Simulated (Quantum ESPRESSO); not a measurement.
Computed results, one entry a study.

### Bands by layer and vacuum level of monolayer T-GeI2, strain +2 %

The cell holds 3 atoms: 2 I and 1 Ge. Its edges and angles: a = 4.213 Å, b = 4.213 Å, c = 18.395 Å, α = 90.0°, β = 90.0°, γ = 120.0°. It derives from GeI2. How the cell was made: sheets cut from a layered crystal; 1 sheet; biaxial strain (%): 2.; then relaxed. Regions: L1, 1 atom (1 I); L2, 1 atom (1 Ge); L3, 1 atom (1 I). Vacuum lies along c.

| Property | Result |
| --- | --- |
| method | DFT, PBEsol, plane waves, ultrasoft GBRV pseudopotentials, scalar-relativistic |
| program | Quantum ESPRESSO 7.5 |
| settings of one run | cutoff 544.2 eV, 6×6×1 k-mesh, fd occupations, smearing width 0.02 eV, gbrv-pbesol-1.5, 22 bands, spectral half width 0.15 eV, supercell matrix ([1, 0, 0], [0, 1, 0], [0, 0, 1]), primitive lattice ([4.2126, 0.0, 0.0], [-2.1063, 3.648217, 0.0], [0.0, 0.0, 18.395]) Å, weights of the smooth orbitals' plane-wave coefficients, renormalised |
| notes | Spin–orbit coupling is left out, which matters for the heavy atoms here. The affinity uses the Kohn–Sham gap, which is too small, so the true affinity is lower and the true ionisation potential usually higher. |
| ionisation potential | 5.80 eV |
| electron affinity (Kohn–Sham) | 3.83 eV |

The valence top of monolayer T-GeI2, strain +2 % lies 5.80 eV below the vacuum and the lowest empty level 3.83 eV. The gap on the path is indirect, from a point between K and Γ to Γ.

Measured cost of this study's runs, whether or not they are used above (GeI2, 3 atoms, cutoff 544.2 eV), on shared hosts:

| program | run | level | k-mesh | hardware | wall time |
| --- | --- | --- | --- | --- | --- |
| Quantum ESPRESSO's pw.x | relaxation of atoms | PBEsol+D3(BJ) | 6×6×1 | 4 MPI ranks of Arm Neoverse V2 | 42 s |
| Quantum ESPRESSO's pw.x | SCF | PBEsol | 6×6×1 | 4 MPI ranks of Arm Neoverse V2 | 15 s |
| Quantum ESPRESSO's pp.x and average.x | post-processing | PBEsol | 6×6×1 | 1 thread of Arm Neoverse V2 | 2 s |
| Quantum ESPRESSO's pw.x | bands at fixed density | PBEsol | – | 4 MPI ranks of Arm Neoverse V2 | 35 s |

Each time is that of one step. Some steps read the files of earlier runs, which need not all be listed here.

[Hosts, paths, dates, database ids (printed as entryN), source tags and the programs' standing remarks are cut or masked in the printed files.]

[Maps of the electrostatic potential energy from the unnamed code leave out the sawtooth potential of an applied field or a dipole correction, so their vacuum need not be flat; work functions include it.]
